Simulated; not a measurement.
**Electron–phonon renormalisation of the gap of BaC2**

Wanted: the zero-point renormalisation and temperature dependence of the gap of BaC2. The cell was relaxed beforehand at this level; its volume lies 7.0 % under that of the starting entry.

Main program and level: unnamed code; DFT PBEsol, scalar-relativistic, plane waves, PAW; PAW set soft_1.

Report form: the programs' logs are mostly left out.

## (1) Set-up

Symmetry: R-3m, No. 166, trigonal system. The conventional cell has a = 5.085 Å, b = 5.085 Å, c = 7.360 Å, α = 90.00°, β = 90.00°, γ = 120.00°. Nearest to Ba lie 14 C at 3.00 to 3.47 Å. C has 4 C at 1.26 to 3.17 Å and 7 Ba at 3.00 to 3.47 Å nearest. Farther neighbours are not listed.

## (2) Tighter thresholds

The runs that follow take small differences, which need a base closer to rest than an ordinary relaxation gives.

input.yaml reads:

```yaml
crystal:
  lattice:
    - [2.5425132382, 1.4679207025, 2.4532766972]
    - [-2.5425132382, 1.4679207025, 2.4532766972]
    - [0.0, -2.935841405, 2.4532766972]
  atoms:
    - { symbol: Ba, position: [1.0, 0.0, 0.0] }
    - { symbol: C, position: [0.5859334512, 0.5859334512, 0.5859334512] }
    - { symbol: C, position: [0.4140665488, 0.4140665488, 0.4140665488] }
kpoints:
  mp_grid: { grid: [9, 9, 9] }
hamiltonian:
  xc: pbesol
  pseudopotentials: { kind: paw, paw: { folder: soft_1 }, xc_functional: pbe }
scf:
  occupations: { method: fixed }
output:
  forces: true
  stress: true
  eigenvalues: true
relax:
  adjacent_minimum: "off"
  f_tol: 0.001
  max_steps: 60
  cell: { stress_tol: 0.01 }
```

The run is started by

```bash
> dft run input.yaml --threads 4 --pin off --max-ram 10240MiB --backend cpu --events-out ev --progress --plain --runs-dir out
```

Run time: 5.7 s. Hardware: 4 threads of Arm Neoverse V1, shared host; peak memory 0.38 GiB; 20 s of CPU time.

Little changed from the start: no atom moved by 0.005 Å and no cell edge by 0.1 %.

Numbers from this step:

| Item | Value |
| --- | --- |
| free energy | -6355.5942 eV |
| pressure | -0.001258 GPa |
| energy per atom | -2118.5314 eV |
| volume per atom | 18.31 Å³/atom |
| VBM k | 0.4444, 0.4444, -0.4444 |
| CBM k | 0, 0, 0 |
| gap on the ground-state mesh | 1.218 eV |
| direct gap on the ground-state mesh | 2.039 eV |

## (3) Effective masses

The curvature is taken from levels at small steps around each extremum, in 13 directions and at two step lengths.

input.yaml reads:

```yaml
crystal:
  lattice:
    - [2.5418950704, 1.4675638032, 2.4537064893]
    - [-2.5418950704, 1.4675638032, 2.4537064893]
    - [0.0, -2.9351276063, 2.4537064893]
  atoms:
    - { symbol: Ba, position: [1.0, 0.0, 0.0] }
    - { symbol: C, position: [0.5859178285, 0.5859178285, 0.5859178285] }
    - { symbol: C, position: [0.4140821715, 0.4140821715, 0.4140821715] }
kpoints:
  mp_grid: { grid: [9, 9, 9] }
hamiltonian:
  xc: pbesol
  pseudopotentials: { kind: paw, paw: { folder: soft_1 }, xc_functional: pbe }
scf:
  occupations: { method: gaussian, width: 0.01 }
  n_extra_bands: 9
output:
  eigenvalues: true
  eigenstates:
    kpoints:
      - [0.0, 0.0, 0.0]
      - [0.003236441, -0.003236441, 0.0]
      - [0.00186856, 0.00186856, -0.003737121]
      - [0.003124156, 0.003124156, 0.003124156]
      - [0.003609781, -0.000967238, -0.002642543]
      - [0.000967238, -0.003609781, 0.002642543]
      - [0.004497622, -7.9398e-05, 0.002209112]
      - [7.9398e-05, -0.004497622, -0.002209112]
      [... 98 more points cut here ...]
checkpoint:
  read: start.run
  write: ck
  compress: false
  write_wavefunctions: false
  write_every: 100000
```

The job ended after 3.1 s (4 threads; peak memory 0.36 GiB; 11 s of CPU time).

This step gave:

```yaml
gap: 1.184 eV
least_direct_gap_at_the_extrema: 2.039 eV
```

Principal masses from central differences at 0.008 and 0.03 1/Å; none where several bands meet, where no mass tensor could be fitted or where the gap at the point is too small for a parabola. Band extrema:

```
      band  point    k1    k2    k3  valleys in the zone  degeneracy  E - E_VBM (eV)  direct gap there (eV)  m1 (m_e)  m2 (m_e)  m3 (m_e)  DOS mass of one valley (m_e)  conductivity mass (m_e)  non-parabolicity (1/eV)
conduction      Γ     0     0     0                    1           2           1.184                  2.039         -         -         -                             -                        -                        -
   valence      T  -0.5  -0.5  -0.5                    1           1               0                  6.601     0.477      5.57      5.59                          2.46                     1.22                        -
```

Cartesian directions of the cell. Directional masses, by row:

| band | point | branch from the edge | offset from the edge (eV) | m along 100 (m_e) | m along 010 (m_e) | m along 001 (m_e) | m along 110 (m_e) | m along 101 (m_e) | m along 011 (m_e) | m along 111 (m_e) |
| --- | --- | --- | --- | --- | --- | --- | --- | --- | --- | --- |
| conduction | Γ | 1 | 0 | 0.705 | 0.705 | 0.365 | 0.705 | 0.703 | 0.515 | 0.975 |
| conduction | Γ | 2 | 0 | 0.318 | 0.318 | 0.365 | 0.318 | 0.278 | 0.325 | 0.26 |
| valence | T | 1 | 0 | 5.57 | 5.57 | 0.477 | 5.56 | 0.879 | 0.881 | 1.22 |

Band alignment, in eV, zero at the valence-band maximum:

```
              energy (eV)
conduction Γ         1.18
conduction Γ         1.18
   valence T         0.00
```

The refined gap is 1.184 eV, 34 meV under the value on the ground-state mesh, which misses an extremum. Spin–orbit coupling is left out, and with these heavy atoms it can move the edges and change the masses.

## (4) Linear response at Γ

The response to fields and displacements at Γ gives ε∞, the Born charges and the optical modes.

input.yaml, the sections that differ from step 3:

```yaml
scf:
  occupations: { method: fixed }
output:
  eigenvalues: true
phonons:
  method: dfpt
  dielectric: true
  rigid_motions: translations
# crystal, kpoints, hamiltonian: as in step 3
# checkpoint: removed
```

Run time: 47 s. Hardware: 4 threads; peak memory 0.88 GiB; 3 min of CPU time.

This step gave:

* VBM k: 0.4444, -0.4444, 0.4444
* point group: -3m

ε∞:

```
4.69 0.00 0.00
0.00 4.69 0.00
0.00 0.00 5.46
```

ε₀ (ions relaxed, fixed cell):

```
16.70  0.00  0.00
 0.00 16.70  0.00
 0.00  0.00 17.03
```

Born charge (rows field, columns displacement) (e), principal values of the symmetric part by kind of site:

```csv
atom,atoms with these values,low,middle,high,mean
Ba1,1,2.68,2.79,2.79,2.76
C2,2,-1.40,-1.40,-1.34,-1.38
```

In full for C2:

```
-1.40  0.00  0.00
 0.00 -1.40  0.00
 0.00  0.00 -1.34
```

Transverse modes. Lines of the infrared spectrum (strongest = 100):

```csv
position (cm⁻¹),label,"IR intensity ((D/A)^2/amu), degenerate modes summed, relative"
165,A2u,46
169,Eu,100
300,Eg,0.0
1823,A1g,0.0
```

No LO-TO term; unit eigenvectors of the mass-weighted matrix. Modes at Γ, with each element's share of the kinetic energy:

```csv
mode,frequency (cm⁻¹),symmetry,Ba %,C %
1,0.0,-,85,15
2,0.0,-,85,15
3,0.0,-,85,15
4,164.7,A2u,15,85
5,168.8,Eu,15,85
6,168.8,Eu,15,85
7,299.9,Eg,0,100
8,299.9,Eg,0,100
9,1822.7,A1g,0,100
```

Displacements in mode 4 (164.7 cm⁻¹), the largest set to 1:
```
Ba1  0.00  0.00 -0.17
C2   0.00  0.00  1.00
C3   0.00  0.00  1.00
```

Displacements in mode 8 (299.9 cm⁻¹), the largest set to 1:
```
Ba1  0.00  0.00  0.00
C2   1.00  0.64  0.00
C3  -1.00 -0.64  0.00
```

The ions raise the dielectric constant from 4.95 to 16.8, as means over the axes. At Γ itself the modes leave out the LO-TO term; with it the longitudinal polar modes lie above their transverse partners.

## (5) Phonons

input.yaml, the sections that differ from step 4:

```yaml
kpoints:
  mp_grid: { grid: [10, 10, 10] }
phonons:
  method: dfpt
  qmesh: [2, 2, 2]
  temperatures: { t_max: 1000, t_step: 50 }
  qpath:
    path:
      - [[0.0, 0.0, 0.0], [0.5, 0.5, 0.5], [0.59485029, 0.40514971, 0.5]]
      - [[0.5, -0.40514971, 0.40514971], [0.5, 0.0, 0.0], [0.0, 0.0, 0.0], [0.45257485, -0.45257485, 0.0]]
      - [[0.54742515, 0.0, 0.45257485], [0.5, 0.0, 0.5], [0.0, 0.0, 0.0]]
    npoints: 10
# crystal, hamiltonian, scf, output: as in step 4
```

Wall time 2.2 min (4 threads); peak memory 1.3 GiB; 8.4 min of CPU time.

This step gave:

| Property | Result |
| --- | --- |
| free energy | -6355.5941 eV |
| VBM k | -0.5, -0.5, -0.5 |
| ε static absent | rigid_motions_undeclared |
| lowest on path | 0 cm⁻¹ |
| zero point energy | 0.2022 eV/cell |
| unstable on mesh | no |
| share imaginary | 0 |
| highest frequency | 1831 cm⁻¹ |
| mean frequency | 362.4 cm⁻¹ |
| phonon gap | 318.7, 1823 cm⁻¹, widest gap in the spectrum |
| Debye temperature moment2 | 1184 K, from the second moment of the spectrum |
| log mean frequency | 201.3 cm⁻¹ |
| gap on the ground-state mesh | 1.184 eV |

LO-TO term included. The phonon branches at the labelled points (cm⁻¹):

```
     point  branch 1  branch 2  branch 3  branch 4  branch 5  branch 6  branch 7  branch 8  branch 9
         Γ         0         0         0       169       169       291       300       300      1823
   halfway        59        59       107       177       177       240       292       292      1828
         T        90        90       108       198       198       231       269       269      1831
   halfway        90        90       108       200       202       229       268       268      1831
        H2        89        89       106       204       209       223       266       266      1830
jump to H0        89        89       106       204       209       223       266       266      1830
   halfway        72        73       110       188       203       241       267       293      1827
         L        49        54       127       189       196       262       278       308      1826
   halfway        38        43        90       178       179       282       289       310      1824
         Γ         0         0         0       166       169       300       300       311      1823
   halfway        40        73        97       179       208       266       276       310      1825
        S0        46        96       101       160       217       234       255       296      1828
jump to S2        46        96       101       160       217       234       255       296      1828
   halfway        46        95       102       159       217       233       253       296      1828
         F        46        95       102       158       217       233       252       297      1828
   halfway        48        61        98       173       194       258       284       297      1826
         Γ         0         0         0       167       169       300       300       302      1823
```

The phonon density of states has structure finer than the step of the table below, so its rows give means over 100 cm⁻¹, whole bins alone (the curve runs from 10 to 1830 cm⁻¹). Peaks (cm⁻¹: height): 50.0: 0.0379, 190.0: 0.0407, 270.0: 0.0523.

Tetrahedra on 16 16 16, mean over bins of 20 cm⁻¹. Phonon density of states against wavenumber; means over each step:

wavenumber (cm⁻¹), phonon density of states (1/cm⁻¹/cell) and a bar:
```
      100     0.0251 #############################
      200     0.0261 ##############################
      300     0.0239 ############################
      400     0.0000
```

## (6) The crystal at rest

The undisplaced cell with the same mesh and settings, so that errors cancel in the differences.

System of this step: BaC2. The structure is trigonal, space group R-3m (No. 166). The conventional cell has a = 5.084 Å, b = 5.084 Å, c = 7.361 Å, α = 90.00°, β = 90.00°, γ = 120.00°. Nearest to Ba lie 14 C at 2.99 to 3.47 Å. Nearest to C lie 4 C at 1.26 to 3.17 Å and 7 Ba at 2.99 to 3.47 Å. Farther neighbours are not listed.

input.yaml reads:

```yaml
crystal:
  lattice:
    - [5.0837901408, 2.9351276063, 4.9074129786]
    - [-5.0837901408, 2.9351276063, 4.9074129786]
    - [0.0, -5.8702552126, 4.9074129786]
  atoms:
    - { symbol: Ba, position: [0.5, 0.0, 0.0] }
    - { symbol: Ba, position: [0.0, 0.0, 0.0] }
    - { symbol: Ba, position: [0.5, 0.5, 0.0] }
    - { symbol: Ba, position: [0.0, 0.5, 0.0] }
    - { symbol: Ba, position: [0.5, 0.0, 0.5] }
    - { symbol: Ba, position: [0.0, 0.0, 0.5] }
    - { symbol: Ba, position: [0.5, 0.5, 0.5] }
    - { symbol: Ba, position: [0.0, 0.5, 0.5] }
    - { symbol: C, position: [0.2929589142, 0.2929589142, 0.2929589142] }
    - { symbol: C, position: [0.7929589142, 0.2929589142, 0.2929589142] }
    - { symbol: C, position: [0.2929589142, 0.7929589142, 0.2929589142] }
    - { symbol: C, position: [0.7929589142, 0.7929589142, 0.2929589142] }
    - { symbol: C, position: [0.2929589142, 0.2929589142, 0.7929589142] }
    - { symbol: C, position: [0.7929589142, 0.2929589142, 0.7929589142] }
    - { symbol: C, position: [0.2929589142, 0.7929589142, 0.7929589142] }
    - { symbol: C, position: [0.7929589142, 0.7929589142, 0.7929589142] }
    - { symbol: C, position: [0.2070410858, 0.2070410858, 0.2070410858] }
    - { symbol: C, position: [0.7070410858, 0.2070410858, 0.2070410858] }
    - { symbol: C, position: [0.2070410858, 0.7070410858, 0.2070410858] }
    - { symbol: C, position: [0.7070410858, 0.7070410858, 0.2070410858] }
    - { symbol: C, position: [0.2070410858, 0.2070410858, 0.7070410858] }
    - { symbol: C, position: [0.7070410858, 0.2070410858, 0.7070410858] }
    - { symbol: C, position: [0.2070410858, 0.7070410858, 0.7070410858] }
    - { symbol: C, position: [0.7070410858, 0.7070410858, 0.7070410858] }
kpoints:
  mp_grid: { grid: [2, 2, 2] }
hamiltonian:
  xc: pbesol
  pseudopotentials: { kind: paw, paw: { folder: soft_1 }, xc_functional: pbe }
scf:
  occupations: { method: gaussian, width: 0.01 }
  n_extra_bands: 8
output:
  stress: true
  eigenvalues: true
  eigenstates: { kpoints: [[0.0, 0.0, 0.0], [0.0, 0.0, 0.0]] }
```

Elapsed: 6.3 s, on 4 threads; peak memory 1 GiB; 22 s of CPU time.

Numbers from this step:

* free energy: -50844.7314 eV
* pressure: 0.02531 GPa
* energy per atom: -2118.5305 eV

From the run's Fermi level; bands 1 to 72 are filled. Levels at the listed points:

```
k1  k2  k3  band 70 (eV)  band 71 (eV)  band 72 (eV)  band 73 (eV)  band 74 (eV)  band 75 (eV)
 0   0   0        -1.329        -1.329       -0.5913        0.5914        0.5914          1.83
 0   0   0        -1.329        -1.329       -0.5913        0.5914        0.5914          1.83
```

The run ends at a pressure of 0.03 GPa.

## (7) Thermal line, sign 1

All modes are displaced at once by their r.m.s. amplitudes at 0 K with random signs.

input.yaml reads:

```yaml
crystal:
  lattice:
    - [5.0837901408, 2.9351276063, 4.9074129786]
    - [-5.0837901408, 2.9351276063, 4.9074129786]
    - [0.0, -5.8702552126, 4.9074129786]
  atoms:
    - { symbol: Ba, position: [0.5015646968, -0.0019478403, -0.0019705804] }
    - { symbol: Ba, position: [-0.0127767744, -0.0046388862, 0.0024420576] }
    - { symbol: Ba, position: [0.5049031443, 0.4895239931, -0.0050228696] }
    - { symbol: Ba, position: [0.0053330396, 0.4977743389, -0.0027341786] }
    - { symbol: Ba, position: [0.4969582643, 0.0130996526, 0.4997449792] }
    - { symbol: Ba, position: [0.0035782323, 0.0021551134, 0.4985894404] }
    - { symbol: Ba, position: [0.497641964, 0.5046641918, 0.5020171619] }
    - { symbol: Ba, position: [-0.0028706467, 0.5017739668, 0.5041270717] }
    - { symbol: C, position: [0.296169988, 0.3029523045, 0.2935420786] }
    - { symbol: C, position: [0.8109092306, 0.2864095515, 0.2844139216] }
    - { symbol: C, position: [0.2929018812, 0.8048069857, 0.2833684075] }
    - { symbol: C, position: [0.79915714, 0.7889833358, 0.307167718] }
    - { symbol: C, position: [0.2965976919, 0.2874602385, 0.8101460682] }
    - { symbol: C, position: [0.80237638, 0.2864456718, 0.7808408608] }
    - { symbol: C, position: [0.2880865704, 0.7993576947, 0.8037356931] }
    - { symbol: C, position: [0.8041717539, 0.7887222803, 0.7783029191] }
    - { symbol: C, position: [0.2088513403, 0.2004550583, 0.2162831856] }
    - { symbol: C, position: [0.7056930534, 0.2115048167, 0.2151656873] }
    - { symbol: C, position: [0.2013727424, 0.7185779154, 0.1919593661] }
    - { symbol: C, position: [0.7115449761, 0.7089600454, 0.22228599] }
    - { symbol: C, position: [0.2107414862, 0.2085303362, 0.7065488376] }
    - { symbol: C, position: [0.7247305673, 0.1882276751, 0.7019694625] }
    - { symbol: C, position: [0.2127065668, 0.7010434431, 0.7205686996] }
    - { symbol: C, position: [0.6987942572, 0.690070607, 0.7157938197] }
kpoints:
  mp_grid: { grid: [2, 2, 2] }
hamiltonian:
  xc: pbesol
  pseudopotentials: { kind: paw, paw: { folder: soft_1 }, xc_functional: pbe }
scf:
  occupations: { method: gaussian, width: 0.01 }
  n_extra_bands: 8
output:
  forces: true
  stress: true
  eigenvalues: true
  eigenstates: { kpoints: [[0.0, 0.0, 0.0], [0.0, 0.0, 0.0]] }
```

Elapsed: 14 s, on 4 threads; peak memory 1.3 GiB; 50 s of CPU time.

This step gave:

```yaml
free_energy: -50843.9039 eV
pressure: -1.094 GPa
energy_per_atom: -2118.4960 eV
```

From the run's Fermi level; bands 1 to 72 are filled. Levels at the listed points:

```csv
k1,k2,k3,band 70 (eV),band 71 (eV),band 72 (eV),band 73 (eV),band 74 (eV),band 75 (eV)
0,0,0,-1.248,-1.22,-0.5805,0.5805,0.6622,1.739
0,0,0,-1.248,-1.22,-0.5805,0.5805,0.6622,1.739
```

Force by atom:

```csv
atom,x (eV/Å),y (eV/Å),z (eV/Å),size
Ba1,0.03,-0.29,-0.13,0.31
Ba2,0.17,0.14,0.29,0.37
Ba3,-0.16,-0.20,0.36,0.44
Ba4,-0.02,-0.14,0.09,0.17
Ba5,0.27,-0.04,-0.21,0.34
Ba6,0.26,0.04,-0.03,0.26
Ba7,-0.10,0.16,-0.11,0.22
Ba8,0.19,0.22,0.02,0.29
C9,0.21,-0.37,-3.21,3.24
C10,-0.11,-0.04,1.95,1.96
C11,0.17,-0.17,-3.38,3.39
C12,-0.15,0.06,1.80,1.81
C13,-0.05,0.61,-3.73,3.78
C14,-0.14,-0.18,0.68,0.72
C15,0.14,0.19,-0.15,0.28
C16,-0.19,-1.09,-3.79,3.94
C17,-0.26,0.53,3.17,3.23
C18,-0.11,-0.01,-2.03,2.04
C19,0.30,-0.25,3.51,3.53
C20,-0.02,0.15,-2.15,2.15
C21,0.07,-0.43,3.66,3.68
C22,-0.45,-0.06,-0.59,0.75
C23,-0.03,0.25,-0.03,0.25
C24,0.00,0.92,4.00,4.11
```

The run ends at a pressure of -1.09 GPa, with forces up to 4.1 eV/Å.

## (8) Thermal line, sign -1

The mirror configuration, which cancels the odd orders.

input.yaml reads:

```yaml
crystal:
  lattice:
    - [5.0837901408, 2.9351276063, 4.9074129786]
    - [-5.0837901408, 2.9351276063, 4.9074129786]
    - [0.0, -5.8702552126, 4.9074129786]
  atoms:
    - { symbol: Ba, position: [0.4984353032, 0.0019478403, 0.0019705804] }
    - { symbol: Ba, position: [0.0127767744, 0.0046388862, -0.0024420576] }
    - { symbol: Ba, position: [0.4950968557, 0.5104760069, 0.0050228696] }
    - { symbol: Ba, position: [-0.0053330396, 0.5022256611, 0.0027341786] }
    - { symbol: Ba, position: [0.5030417357, -0.0130996526, 0.5002550208] }
    - { symbol: Ba, position: [-0.0035782323, -0.0021551134, 0.5014105596] }
    - { symbol: Ba, position: [0.502358036, 0.4953358082, 0.4979828381] }
    - { symbol: Ba, position: [0.0028706467, 0.4982260332, 0.4958729283] }
    - { symbol: C, position: [0.2897478405, 0.282965524, 0.2923757499] }
    - { symbol: C, position: [0.7750085979, 0.299508277, 0.3015039069] }
    - { symbol: C, position: [0.2930159473, 0.7811108428, 0.302549421] }
    - { symbol: C, position: [0.7867606885, 0.7969344927, 0.2787501105] }
    - { symbol: C, position: [0.2893201366, 0.29845759, 0.7757717603] }
    - { symbol: C, position: [0.7835414485, 0.2994721567, 0.8050769677] }
    - { symbol: C, position: [0.2978312581, 0.7865601338, 0.7821821354] }
    - { symbol: C, position: [0.7817460746, 0.7971955482, 0.8076149094] }
    - { symbol: C, position: [0.2052308312, 0.2136271132, 0.1977989859] }
    - { symbol: C, position: [0.7083891181, 0.2025773548, 0.1989164842] }
    - { symbol: C, position: [0.2127094291, 0.6955042561, 0.2221228054] }
    - { symbol: C, position: [0.7025371954, 0.7051221261, 0.1917961815] }
    - { symbol: C, position: [0.2033406853, 0.2055518353, 0.7075333339] }
    - { symbol: C, position: [0.6893516042, 0.2258544964, 0.712112709] }
    - { symbol: C, position: [0.2013756047, 0.7130387284, 0.6935134719] }
    - { symbol: C, position: [0.7152879143, 0.7240115645, 0.6982883518] }
kpoints:
  mp_grid: { grid: [2, 2, 2] }
hamiltonian:
  xc: pbesol
  pseudopotentials: { kind: paw, paw: { folder: soft_1 }, xc_functional: pbe }
scf:
  occupations: { method: gaussian, width: 0.01 }
  n_extra_bands: 8
output:
  forces: true
  stress: true
  eigenvalues: true
  eigenstates: { kpoints: [[0.0, 0.0, 0.0], [0.0, 0.0, 0.0]] }
```

Run time: 13 s. Hardware: 4 threads; peak memory 1.3 GiB; 51 s of CPU time.

This step gave:

- free energy: -50843.9557 eV
- pressure: 1.092 GPa
- energy per atom: -2118.4982 eV

The run ends at a pressure of 1.09 GPa, with forces up to 4.8 eV/Å.

(Part 1 of 2 ends here.)

[Launcher and loader lines and one remark on files are left out of these logs.]

[Logs are printed without paths, hosts, clocks, repeated set-up lines and the standing remarks that a program may print on its own settings, such as how far it seeks lower states.]

[Hosts, paths, dates, database ids (printed as entryN), source tags and the programs' standing remarks are cut or masked in the printed files.]
